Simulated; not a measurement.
# Li2HN (R3m): phonon inputs changed

Which inputs matter for the phonons of Li2HN (R3m), and which break the run?

Method: DFT LDA, scalar-relativistic, plane waves, PAW; PAW set soft_1.

**1. The structure**

It takes space group R3m (No. 160, trigonal). Conventional cell: a = 3.498 Å, b = 3.498 Å, c = 8.786 Å, α = 90.00°, β = 90.00°, γ = 120.00°. Li has 1 H at 1.70 Å and 3 N at 2.03 Å nearest. Li has 4 N at 2.00 to 2.22 Å and 3 H at 2.02 Å nearest. Nearest to H lie 1 N at 1.03 Å and 4 Li at 1.70 to 2.02 Å. Nearest to N lie 1 H at 1.03 Å and 7 Li at 2.00 to 2.22 Å. Farther neighbours and most contacts between anions are not listed.

**2. Zone-centre response**

The cell comes from relaxations at this level that are not shown. The zone centre comes first: it holds the modes that light can see, as far as symmetry allows. The response to a homogeneous field gives the Born charges and the dielectric tensor, and its change with displacement the Raman tensors.

Input file input.yaml:

```yaml
crystal:
  lattice:
    - [1.7489187373, 1.0097387038, 2.928737337]
    - [-1.7489187373, 1.0097387038, 2.928737337]
    - [0.0, -2.0194774076, 2.928737337]
  atoms:
    - { symbol: Li, position: [0.2836657186, 0.2836657186, 0.2836657186] }
    - { symbol: Li, position: [0.7455720293, 0.7455720293, 0.7455720293] }
    - { symbol: H, position: [0.0904238039, 0.0904238039, 0.0904238039] }
    - { symbol: "N", position: [0.9733374482, 0.9733374482, 0.9733374482] }
kpoints:
  mp_grid: { grid: [9, 9, 9] }
hamiltonian:
  xc: lda
  pseudopotentials: { kind: paw, paw: { folder: soft_1 }, xc_functional: pbe }
scf:
  occupations: { method: fixed }
output:
  eigenvalues: true
phonons:
  method: dfpt
  dielectric: true
  rigid_motions: translations
  raman: true
```

Launch:

```console
dft run input.yaml --threads 4 --pin off --max-ram 10240MiB --backend cpu --events-out ev --progress --plain --runs-dir out
```

Numbers of over 12 decimals in the logs are rounded to 6 here.

Output:

```text
Engine: dft, x86_64-unknown-linux-gnu
Pseudopotentials: kind: paw
Pseudopotential: Li, paw, valence charge 3, recommended cutoff 420 eV (normal), soft_1/Li.paw
Pseudopotential: H, paw, valence charge 1, recommended cutoff 420 eV (normal), soft_1/H.paw
Pseudopotential: N, paw, valence charge 5, recommended cutoff 420 eV (normal), soft_1/N.paw
Functional definition: SPW92
  exchange = slater_x
  correlation = pw_c
Crystal: 4 atoms, lattice volume = 31.032 Å³
Basis set: ecut = 420 eV, 609 PW (Γ), exchange–correlation on 48×48×48 points (8 copies of the dense FFT grid, shifted against one another)
Bands: 10, of which v1, the nominal top of the filled ones, is band 6 counted from 1 (5 counted from 0)
Symmetry: 6 space group operations
k-points: 205 of 729 (irreducible under 2 space group operations, time reversal used)
Non-local potential: Li, projectors of the file, l = 0: 3, l = 1: 2, l = 2: 1
Non-local potential: H, projectors of the file, l = 0: 2, l = 1: 1
Non-local potential: N, projectors of the file, l = 0: 2, l = 1: 2, l = 2: 1
PAW form: soft (Blöchl's): semilocal exchange-correlation on the pseudo side does not see the compensation charge
PAW frozen core: N, regenerated for the run's functional, and the local potential with it (the file was generated under x = pbe(κ = 0.804, μ = 0.219515), c = pbe(β = 0.066725))
PAW one-centre angular grid: Li, 110 points (default); XC on 64 Gauss nodes
PAW one-centre angular grid: H, 110 points (default); XC on 64 Gauss nodes
PAW one-centre angular grid: N, 110 points (default); XC on 64 Gauss nodes
Initial density: superposition of atomic densities (chi_scale 0.1, normalization cell, long waves kept (reshape's long-wave potential 0.00 eV rms))
Initial wavefunctions: pseudopotential atomic-orbital guess
Functional: x = slater, c = lda
SCF iter   1: F=—  HF=-795.333309 eV  |F-HF|=—  |Δ(HF+E_count)|=         —  Δρ=7.27e-2  dr2=2.09e0  ethr=3.10e-3  ⟨swp⟩=3.8  Hψ=9856  notcnv=0  defer=403
preconditioner: auto → none  [insulator: Δε(μ)=4.028 eV  Ē_g=13.897 eV  n_scr=8 (ndim 8)  ℏωp=18.9 eV  f_vac=0.000  ε∞_Penn≈2.8]
SCF iter   2: F=—  HF=-794.964286 eV  |F-HF|=—  |Δ(HF+E_count)|=   3.69e-1  Δρ=5.69e-2  dr2=7.13e-1  ethr=3.10e-3  ⟨swp⟩=2.0  Hψ=5200  notcnv=0  defer=130
SCF iter   3: F=—  HF=-794.800851 eV  |F-HF|=—  |Δ(HF+E_count)|=   1.63e-1  Δρ=1.80e-2  dr2=7.44e-2  ethr=3.10e-3  ⟨swp⟩=2.0  Hψ=3308  notcnv=0  defer=377
SCF iter   4: F=—  HF=-794.788083 eV  |F-HF|=—  |Δ(HF+E_count)|=   1.28e-2  Δρ=2.49e-3  dr2=1.56e-3  ethr=6.20e-4  ⟨swp⟩=1.9  Hψ=2478  notcnv=0  defer=366
SCF iter   5: F=—  HF=-794.788033 eV  |F-HF|=—  |Δ(HF+E_count)|=   4.96e-5  Δρ=2.64e-4  dr2=1.11e-5  ethr=1.30e-5  ⟨swp⟩=2.8  Hψ=3171  notcnv=0  defer=410
SCF iter   6: F=—  HF=-794.788038 eV  |F-HF|=—  |Δ(HF+E_count)|=   4.50e-6  Δρ=3.58e-5  dr2=2.74e-7  ethr=9.26e-8  ⟨swp⟩=2.1  Hψ=2538  notcnv=0  defer=22
SCF iter   7: F=—  HF=-794.788038 eV  |F-HF|=—  |Δ(HF+E_count)|=   1.78e-8  Δρ=3.96e-6  dr2=2.24e-9  ethr=2.28e-9  ⟨swp⟩=2.2  Hψ=2604  notcnv=0
SCF iter   8: F=—  HF=-794.788038 eV  |F-HF|=—  |Δ(HF+E_count)|=  4.87e-10  Δρ=7.27e-7  dr2=1.20e-10  ethr=1.00e-12  ⟨swp⟩=7.0  Hψ=10306  notcnv=0
SCF iter   9: F=-794.788038 eV  HF=-794.788038 eV  |F-HF|=5.68e-13  |Δ(HF+E_count)|=  9.89e-12  Δρ=1.03e-7  dr2=1.98e-12  ethr=1.00e-12  ⟨swp⟩=5.1  Hψ=7180  notcnv=0
SCF 1 converged in 9 iterations: F = -794.788038 eV  dr2 = 1.98e-12
  greatest PAW one-centre occupation: 1.000 electrons in one spin orbital (limit 2), on the Li atom at site 0 (counted from 0), in its partial waves of l = 0
NSCF: frozen V_eff on 10 k-points
DFPT response loops at Γ: preconditioner auto → none (the input reference at scf.mixing.eps_inf says where Resta's filter doesn't serve); β = 0.50; Broyden in place of MSR1
── the response to a field inside a basis, on 10×10×10 k-points: an SCF that follows is theirs, and a resumed run solves both again ──
Bands: 7, of which v1, the nominal top of the filled ones, is band 6 counted from 1 (5 counted from 0)
k-points: 110 of 1000 (time reversal used)
Initial density: handed on by an earlier stage of this run
Initial wavefunctions: pseudopotential atomic-orbital guess (no wavefunctions were taken with the density)
Eigensolver: Dense (110 Hₖ)
SCF iter   1: F=—  HF=-794.790452 eV  |F-HF|=—  |Δ(HF+E_count)|=         —  Δρ=4.24e-4  dr2=7.45e-6  ethr=1.00e-1
preconditioner: auto → none  [insulator: Δε(μ)=2.947 eV  Ē_g=9.749 eV  n_scr=8 (ndim 8)  ℏωp=18.9 eV  f_vac=0.000  ε∞_Penn≈4.7]
SCF iter   2: F=—  HF=-794.790454 eV  |F-HF|=—  |Δ(HF+E_count)|=   1.82e-6  Δρ=2.10e-4  dr2=2.64e-6  ethr=6.21e-8
SCF iter   3: F=—  HF=-794.790455 eV  |F-HF|=—  |Δ(HF+E_count)|=   8.33e-7  Δρ=8.92e-5  dr2=1.04e-6  ethr=2.20e-8
SCF iter   4: F=—  HF=-794.790455 eV  |F-HF|=—  |Δ(HF+E_count)|=   1.24e-7  Δρ=6.37e-6  dr2=3.44e-9  ethr=8.70e-9
SCF iter   5: F=-794.790455 eV  HF=-794.790455 eV  |F-HF|=1.46e-11  |Δ(HF+E_count)|=  4.35e-10  Δρ=6.35e-7  dr2=5.28e-11  ethr=2.87e-11
SCF 1 converged in 5 iterations: F = -794.790455 eV  dr2 = 5.28e-11
DFPT response loops at Γ: mixed as the last ones told, above
DFPT response loops at Γ: mixed as the last ones told, above
SCF converged after 9 iterations
Free energy (F): -794.788038 eV
Harris-Foulkes:  -794.788038 eV  (|F-HF|=5.68e-13)
Internal energy: -794.788038 eV  (E = F + TS)
E sigma→0 (E₀):  -794.788038 eV
Fermi energy:    3.066248 eV
--- Per-component energies (eV) ---
  E_band       = -178.447004
  E_kinetic    = 177.462518
  E_local      = -477.360815  (includes V_loc(G=0)·N_el)
  E_nonlocal   = -1.194016
  E_hartree    = 144.287644
  E_xc         = -86.593821
  E_vxc        = -111.151600  (∫ρ·V_xc dr)
  E_paw        = -162.625741  (= ΣΔE_a)
  E_vpaw       = -54.778719  (= ΣTr[D̂ρ^β])
  E_aug_tail   = 0.000324  (compensation charges beyond the density's cutoff)
  E_ewald      = -388.844174
  E_core_change = 0.080044  (= ΣΔE_core)
  E_smearing   = -0.000000  (= −TS)
  E_closure    = -0.000000  (closes the sum)
  Σ components = -794.788038   (vs F -794.788038, Δ=0.00e0)
--- Band table (eV; the first three rows and the last of 205) ---
  k-point 0: bands = ["-40.4500", "-39.9558", "-11.0744", "-0.1737", "3.0662", "3.0662", "5.9593", "10.0921", "11.6347", "11.6347"]
  k-point 1: bands = ["-40.4465", "-39.9579", "-11.0406", "-0.2744", "2.6156", "2.9855", "6.3031", "10.1062", "11.8328", "11.8987"]
  k-point 2: bands = ["-40.4375", "-39.9632", "-10.9517", "-0.5573", "1.7822", "2.7959", "6.9592", "10.2345", "12.0956", "12.1269"]
  k-point 204: bands = ["-40.4267", "-39.9681", "-10.5453", "-3.0209", "2.3396", "2.4686", "8.9229", "11.0530", "12.0233", "12.0258"]
--- Phonons (Γ-DFPT): 8 representative perturbations + reference, on 205 of 729 k-points (Σ response iterations 25) ---
  k mesh reduced under 2 symmetry operations, with k and −k counted as one. Each operation leaves every solved perturbation unchanged. A smaller set is not considered because the run solves the response to a homogeneous field
  ASR residual: 8.472e-5 → 0.000e0 eV/Å²; symmetrization residual: 6.698e-7 eV/Å²
  ASR residual per site (eV/Å²): 8.68e-6 5.62e-6 1.59e-5 8.47e-5
  Γ frequencies (cm⁻¹): -363.59 -363.59 0.00 0.00 0.00 371.64 440.06 440.06 478.58 551.82 551.82 3448.55
  ε∞ (high-frequency dielectric tensor):
        3.518653     0.000000    -0.000000
        0.000000     3.518653    -0.000000
       -0.000000    -0.000000     3.838491
  softest optical mode at Γ: -363.59 cm⁻¹; the repairs (sum rule, projections) moved no ω² at Γ by more than (2.54 cm⁻¹)²
  Born effective charges Z* (e; rows j = field, columns β = displacement):
    site 0:
         0.75068    0.00000   -0.00000
         0.00000    0.75068   -0.00000
        -0.00000    0.00000    1.04115
    site 1:
         0.87136    0.00000   -0.00000
         0.00000    0.87136   -0.00000
        -0.00000    0.00000    1.02622
    site 2:
         0.25171   -0.00000   -0.00000
         0.00000    0.25171    0.00000
        -0.00000    0.00000   -0.34179
    site 3:
        -1.87374   -0.00000    0.00000
        -0.00000   -1.87374    0.00000
         0.00000   -0.00000   -1.72558
  Z* charge neutrality: 7.615e-4 e pre-enforcement
  solved inside a basis spanned on kpoints, on 10×10×10 k-points: ε∞ is read to err by 9.5e-3, Z* by 6.6e-3 e (field_mesh: kpoints solves on kpoints); Z* is corrected for what the basis lacks
  Raman tensors (in the event stream and the table raman_tensors.tsv): an entry may err by 1.7e-2 Å², one of the second-order susceptibility by 2.7e-2 pm/V (basis, points and sum rule); their sum over the sites missed zero by 2.838e-5 Å² ahead of its enforcement
  optical modes at Γ without the LO–TO term, one row a degenerate level:
      ω (cm⁻¹)  modes    IR ((D/Å)²/amu)  static Raman (Å⁴/amu)  depolarisation
       -363.59      2             9.5352                81.7043           0.750
        371.64      1             6.7821                 7.9416           0.003
        440.06      2            12.2969                13.4551           0.750
        478.58      1             6.7190                 8.1367           0.332
        551.82      2             1.4282                22.9721           0.750
       3448.55      1             1.1815               966.9086           0.206
  optical modes at Γ + LO–TO along q̂ = [1.0000, 0.0000, 0.0000]:
      ω (cm⁻¹)  modes    IR ((D/Å)²/amu)  static Raman (Å⁴/amu)  depolarisation
       -363.59      1             4.7676                40.8522           0.750
       -264.24      1             1.9868                46.9017           0.750
        371.64      1             6.7821                 7.9416           0.003
        440.06      1             6.1485                 6.7275           0.750
        478.58      1             6.7190                 8.1367           0.332
        530.25      1             1.2237                 6.2050           0.750
        551.82      1             0.7141                11.4861           0.750
        617.90      1             8.4197                 7.4815           0.750
       3448.55      1             1.1815               966.9086           0.206
  optical modes at Γ + LO–TO along q̂ = [0.0000, 1.0000, 0.0000]:
      ω (cm⁻¹)  modes    IR ((D/Å)²/amu)  static Raman (Å⁴/amu)  depolarisation
       -363.59      1             4.7676                40.8522           0.750
       -264.24      1             1.9868                46.9017           0.750
        371.64      1             6.7821                 7.9416           0.003
        440.06      1             6.1485                 6.7275           0.750
        478.58      1             6.7190                 8.1367           0.332
        530.25      1             1.2237                 6.2050           0.750
        551.82      1             0.7141                11.4861           0.750
        617.90      1             8.4197                 7.4815           0.750
       3448.55      1             1.1815               966.9086           0.206
  optical modes at Γ + LO–TO along q̂ = [0.0000, 0.0000, 1.0000]:
      ω (cm⁻¹)  modes    IR ((D/Å)²/amu)  static Raman (Å⁴/amu)  depolarisation
       -363.59      2             9.5352                81.7043           0.750
        418.92      1             0.4333                 4.0041           0.547
        440.06      2            12.2969                13.4551           0.750
        551.82      2             1.4282                22.9721           0.750
        657.99      1            13.0176                 0.9233           0.111
       3451.68      1             1.2317              1029.5341           0.208
```

Wall time 29 s (4 threads of Intel Xeon Platinum 8375C at 2.90GHz (Ice Lake), shared host); peak memory 0.88 GiB.

The column dr2 measures how far the density is from self-consistency, as an energy; F and HF (Harris–Foulkes) agree once it is small.

Numbers from this step:

| Item | Value |
| --- | --- |
| gap on the k-mesh | 2.893 eV |
| volume per atom | 7.758 Å³ |
| sum-rule residual before enforcement | 8.47e-5 eV/Å² |
| miss of the charge sum rule | 7.62e-4 e |
| estimated error of the dielectric tensor | 0.009454 |
| estimated error of the Born charges | 0.006637 e |
| point group | 3m |
| highest optical mode at the zone centre (no LO-TO term) | 3449 cm⁻¹ |
| lowest optical zone-centre mode | -363.6 cm⁻¹ |
| mean high-frequency dielectric constant | 3.625 |
| largest Born charge (third of the trace) | -1.824 e |
| top of the zone-centre spectrum with the field | 3452 cm⁻¹ |

Without the LO-TO term. Patterns of degenerate modes are one choice out of their space. The modes at Γ (shares of kinetic energy by element, %) (negative means imaginary):

| mode | frequency (cm⁻¹) | symmetry | Li % | H % | N % |
| --- | --- | --- | --- | --- | --- |
| 1 | -363.6 | E | 14 | 73 | 12 |
| 2 | -363.6 | E | 14 | 73 | 12 |
| 3 | 0.0 | acoustic | 48 | 3 | 48 |
| 4 | 0.0 | acoustic | 48 | 3 | 48 |
| 5 | 0.0 | acoustic | 48 | 3 | 48 |
| 6 | 371.6 | A1 | 76 | 2 | 22 |
| 7 | 440.1 | E | 50 | 14 | 36 |
| 8 | 440.1 | E | 50 | 14 | 36 |
| 9 | 478.6 | A1 | 76 | 1 | 23 |
| 10 | 551.8 | E | 88 | 9 | 3 |
| 11 | 551.8 | E | 88 | 9 | 3 |
| 12 | 3448.6 | A1 | 0 | 94 | 6 |

Displacements in mode 1 (-363.6 cm⁻¹), the largest set to 1:
```
Li1  0.00 -0.07  0.00
Li2  0.00  0.15  0.00
H3   0.00  1.00  0.00
N4   0.00 -0.11  0.00
```

Displacements in mode 12 (3448.6 cm⁻¹), the largest set to 1:
```
Li1  0.00  0.00 -0.01
Li2  0.00  0.00  0.00
H3   0.00  0.00  1.00
N4   0.00  0.00 -0.07
```

Before it was imposed, the acoustic sum rule was missed by 8.5e-5 eV/Å² and the charge sum rule by 7.6e-4 e. Small misses are needed for a sound result but don't prove that mesh and cutoff are converged. The lowest optical mode is imaginary, 363.6i cm⁻¹, so the energy falls along it.

**3. The dispersion**

Stability and thermal properties need the whole zone. Linear response on a 3×3×3 q mesh gives force constants as far as a supercell of that size would, and the tensors from the zone-centre run are typed in so that the long-range dipole term is interpolated apart.

input.yaml, the sections that differ from step 2:

```yaml
phonons:
  method: dfpt
  qmesh: [3, 3, 3]
  temperatures: { t_max: 1000, t_step: 50 }
  qpath:
    path:
      - [[0.0, 0.0, 0.0], [-0.5, -0.5, -0.5], [-0.5, -0.24591058, -0.75408942]]
      - [[-0.24591058, 0.24591058, -0.5], [0.0, 0.0, -0.5], [0.0, 0.0, 0.0], [0.0, 0.37295529, -0.37295529]]
      - [[-0.37295529, 0.0, -0.62704471], [-0.5, 0.0, -0.5], [0.0, 0.0, 0.0]]
    npoints: 10
  non_analytic_term:
    high_frequency_dielectric_tensor: [[3.5187, 0.0, 0.0], [0.0, 3.5187, 0.0], [0.0, 0.0, 3.8385]]
    born_effective_charges:
      - { species: Li, tensor: [[0.7507, 0.0, 0.0], [0.0, 0.7507, 0.0], [0.0, 0.0, 1.0412]] }
      - { species: Li, tensor: [[0.8714, 0.0, 0.0], [0.0, 0.8714, 0.0], [0.0, 0.0, 1.0262]] }
      - { species: H, tensor: [[0.2517, 0.0, 0.0], [0.0, 0.2517, 0.0], [0.0, 0.0, -0.3418]] }
      - { species: "N", tensor: [[-1.8737, 0.0, 0.0], [0.0, -1.8737, 0.0], [0.0, 0.0, -1.7256]] }
    source: "zone-centre run at this cell"
# crystal, kpoints, hamiltonian, scf, output: as in step 2
```

Output:

```text
Warning: phonons: the dynamical matrix that this run interpolates holds no multipole term above the dipole-dipole one, and a site of this crystal is no centre of inversion, so its interpolated transverse optical and acoustic branches and sound speeds can stay off near Gamma, and the density of states and the thermodynamics with them. What a run solves at a wave vector of phonons.qpoints, Gamma apart, where the deck admits one, is free of this, and under fd what a larger phonons.supercell samples
[...]
Crystal: 4 atoms, lattice volume = 31.032 Å³
Basis set: ecut = 420 eV, 609 PW (Γ), exchange–correlation on 48×48×48 points (8 copies of the dense FFT grid, shifted against one another)
Bands: 10, of which v1, the nominal top of the filled ones, is band 6 counted from 1 (5 counted from 0)
Symmetry: 6 space group operations
k-points: 85 of 729 (time reversal used)
[...]
SCF iter   1: F=—  HF=-795.333308 eV  |F-HF|=—  |Δ(HF+E_count)|=         —  Δρ=7.27e-2  dr2=2.09e0  ethr=3.10e-3  ⟨swp⟩=3.8  Hψ=4101  notcnv=0  defer=167
[...]
SCF iter   9: F=-794.788038 eV  HF=-794.788038 eV  |F-HF|=9.09e-13  |Δ(HF+E_count)|=  7.28e-12  Δρ=1.04e-7  dr2=1.98e-12  ethr=1.00e-12  ⟨swp⟩=6.1  Hψ=3882  notcnv=0
SCF 1 converged in 9 iterations: F = -794.788038 eV  dr2 = 1.98e-12
[...]
NSCF: frozen V_eff on 85 k-points
[...]
DFPT response loops at q = (0, 0, 0) (fractional): preconditioner auto → none (the input reference at scf.mixing.eps_inf says where Resta's filter doesn't serve); β = 0.50; Broyden in place of MSR1
[...]
SCF converged after 9 iterations
Free energy (F): -794.788038 eV
[...]
Internal energy: -794.788038 eV  (E = F + TS)
E sigma→0 (E₀):  -794.788038 eV
Fermi energy:    3.066248 eV
[...]
--- Band table (eV; the first three rows and the last of 85) ---
[...]
--- Phonons (Γ-DFPT): 8 representative perturbations + reference (Σ response iterations 25) ---
  ASR residual: 8.651e-5 → 0.000e0 eV/Å²; symmetrization residual: 2.819e-7 eV/Å²
  ASR residual per site (eV/Å²): 1.06e-5 4.99e-6 1.35e-5 8.65e-5
[...]
--- Phonons (arbitrary-q DFPT): 6 irreducible q on the 3×3×3 mesh ---
  q = [0.0000, 0.0000, 0.0000] (star 1, of the zone-centre solve; hermiticity 1.36e-8, symmetrization 3.67e-14): -363.59 -363.59 -0.00 -0.00 0.00 371.64 440.06 440.06 478.58 551.82 551.82 3448.55
  q = [0.0000, 0.0000, 0.3333] (star 6, 12 solved perturbations on 405 of 729 k-point pairs; hermiticity 1.86e-8, symmetrization 4.78e-15): -380.09 -368.59 195.94 247.89 304.37 355.61 443.20 467.48 535.95 548.73 599.43 3451.85
  q = [0.0000, 0.3333, 0.3333] (star 6, 8 solved perturbations in 4536 linear systems a pass and spin channel, the states on 729 of 729 k-point pairs; hermiticity 1.57e-8, symmetrization 2.33e-12): -473.85 -295.23 173.04 199.67 309.67 373.82 384.94 420.90 514.77 591.26 688.44 3455.29
[...]
sum rule: each row above includes the acoustic sum rule's correction from the zone centre's row sums; it moved no ω² by more than (1.91 cm⁻¹)²
  mesh force constants: q→R imaginary residual 6.41e-16; ASR residual 8.651e-5 → 0.000e0 eV/Å²; symmetrization residual 7.105e-15 eV/Å²
  interpolated dispersion: 74 rows × 12 modes
  density of states and harmonic sums: on the 21×21×21 q-mesh, interpolated from the force constants of a 3×3×3 supercell (with the dipole–dipole term of supplied tensors)
  largest difference from the sums on the solved wave vectors: F 1.78e-2 eV, S 2.75e-5 and C_V 9.43e-6 eV/K
  zero-point energy: 0.442331 eV/cell   skipped modes (ω ≤ 0): 1785, of them read as no rigid motion or as one in doubt: 1782 (2.000e0 modes/cell left out, lowest -503.41 cm⁻¹)   left out of the sums: 1.67e-1 of the cell's modes: C_V's classical limit lies that fraction below 3 k_B per atom; for a crystal, a wire or a layer, F and S can be off by more, and a phonons.interpolated_qmesh denser along its periods is the remedy for the sampling
```

Run time: 85 s. Hardware: 4 threads; peak memory 1 GiB.

This step gave:

```yaml
sum_rule_residual_before_enforcement: 8.65e-5 eV/Å²
lowest_frequency_on_the_path: -503.8 cm⁻¹
highest_frequency_on_the_path_or_at_a_solved_wavevector: 3461 cm⁻¹
lowest_mode_on_the_q_mesh_acoustic_modes_at_gamma_apart: -473.9 cm⁻¹
```

Frequencies (cm⁻¹) solved at each irreducible wavevector; negative means imaginary. Frequencies by wavevector, by row:

| q in reciprocal lattice units | star | mode 1 | mode 2 | mode 3 | mode 4 | mode 10 | mode 11 | mode 12 |
| --- | --- | --- | --- | --- | --- | --- | --- | --- |
| 0 0 0 | 1 | -363.6 | -363.6 | 0 | 0 | 551.8 | 551.8 | 3449 |
| 0 0 0.3333 | 6 | -380.1 | -368.6 | 195.9 | 247.9 | 548.7 | 599.4 | 3452 |
| 0 0.3333 0.3333 | 6 | -473.9 | -295.2 | 173 | 199.7 | 591.3 | 688.4 | 3455 |
| 0 0.3333 -0.3333 | 6 | -468 | -289.8 | 213.3 | 267.3 | 574.3 | 660.9 | 3455 |
| 0.3333 0.3333 0.3333 | 2 | -443.7 | -443.7 | 144 | 144 | 530 | 581 | 3459 |
| 0.3333 0.3333 -0.3333 | 6 | -459.4 | -400.1 | 229.2 | 246.3 | 577 | 613.2 | 3458 |

Symmetry leaves 6 wavevectors to solve. The lowest mode among them, the acoustic zeros apart, lies at q = (0, 0.333, 0.333) and is imaginary, 473.9i cm⁻¹, so the energy falls along it. Between them the interpolated path dips to 504i cm⁻¹.

(Continued in part 2 of 3.)

[Logs are printed without paths, hosts, clocks, repeated set-up lines and the standing remarks that a program may print on its own settings, such as how far it seeks lower states.]

[Hosts, paths, dates, database ids (printed as entryN), source tags and the programs' standing remarks are cut or masked in the printed files.]
